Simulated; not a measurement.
## As, mode at q = (-0.5, -0.5, -0.5) of 195.6i cm⁻¹, pattern of space group no. 166: energy from the parent against largest atomic shift, fitted and tested on a withheld row

System: As, mode at q = (-0.5, -0.5, -0.5) of 195.6i cm⁻¹, pattern of space group no. 166, 2 As in the cell. Cell as run: a = 3.802, b = 3.802, c = 3.802 Å, angles 90.0, 60.0, 60.0°, 2 atoms. From the study “As (Pm-3m, 1 atom in the cell): a soft mode frozen in”.

Method: DFT PBEsol, scalar-relativistic, plane waves, PAW. Settings shared by all rows: cutoff 420 eV, Methfessel-Paxton occupations, smearing width 0.15 eV. Each path keeps the symmetry of its pattern, so a lower phase may lie along a pattern not tried.

Results; the value marked ? is withheld:

| largest atomic shift (Å) | energy from the parent (meV/atom) |
| --- | --- |
| 0 | 0.0 |
| 0.04 | -9.6 |
| 0.08 | -30.7 |
| 0.14 | ? |
| 0.22 | -11.2 |
| 0.32 | 173.9 |

Q: Fit the rows given and predict the energy from the parent at largest atomic shift = 0.14 Å.

**Law.** Measured from the parent, where it is zero, the energy is expanded in even powers of the amplitude, as for a mode whose two signs are alike. In symbols, E = c2 u² + c4 u⁴ + c6 u⁶, with energy from the parent in meV/atom.

**Fit.** Least squares on 4 rows gives c2 = -5770.32, c4 = 151646 and c6 = -768657.

| largest atomic shift (Å) | computed | fit | computed − fit |
| --- | --- | --- | --- |
| 0.04 | -9.6 | -8.85 | -0.75 |
| 0.08 | -30.7 | -30.92 | 0.22 |
| 0.22 | -11.2 | -11.19 | -0.01 |
| 0.32 | 173.9 | 173.90 | 0.00 |

The quadratic term is negative, so the parent is unstable along this mode; the fit's minimum lies at u = 0.152 Å, 61.8 meV/atom down.

**Prediction.** At largest atomic shift = 0.14 Å the law predicts -60.63 meV/atom. The computed value is -51.1 meV/atom, 9.53 above the prediction (15.7 % of it). The row lies between fitted rows, so this is an interpolation.

So the prediction fails: the law follows the fitted rows but not this one.

Measured cost of this study's runs, whether or not they are used above (PBEsol, As, cutoff 420 eV), all on 4 threads of Arm Neoverse V1, shared host:

| run | atoms | k-mesh | q-mesh | runs | wall time |
| --- | --- | --- | --- | --- | --- |
| SCF | 1 | 6×6×6 | – | 1 | 0.83 s |
| cell relaxation | 1 | 14×14×14 | – | 1 | 2.3 s |
| cell relaxation | 1 | 16×16×16 | – | 1 | 3 s |
| DFPT phonons | 1 | 16×16×16 | 4×4×4 | 3 | 92 to 95 s each |
| SCF | 1 | 16×16×16 | – | 2 | 0.78 to 1.5 s each |
| SCF | 2 | 14×14×14 | – | 11 | 1 to 3.6 s each |
| cell relaxation | 2 | 14×14×14 | – | 2 | 8.3 to 16 s each |
| DFPT phonons | 2 | 14×14×14 | – | 1 | 27 s |

[Hosts, paths, dates, database ids (printed as entryN), source tags and the programs' standing remarks are cut or masked in the printed files.]
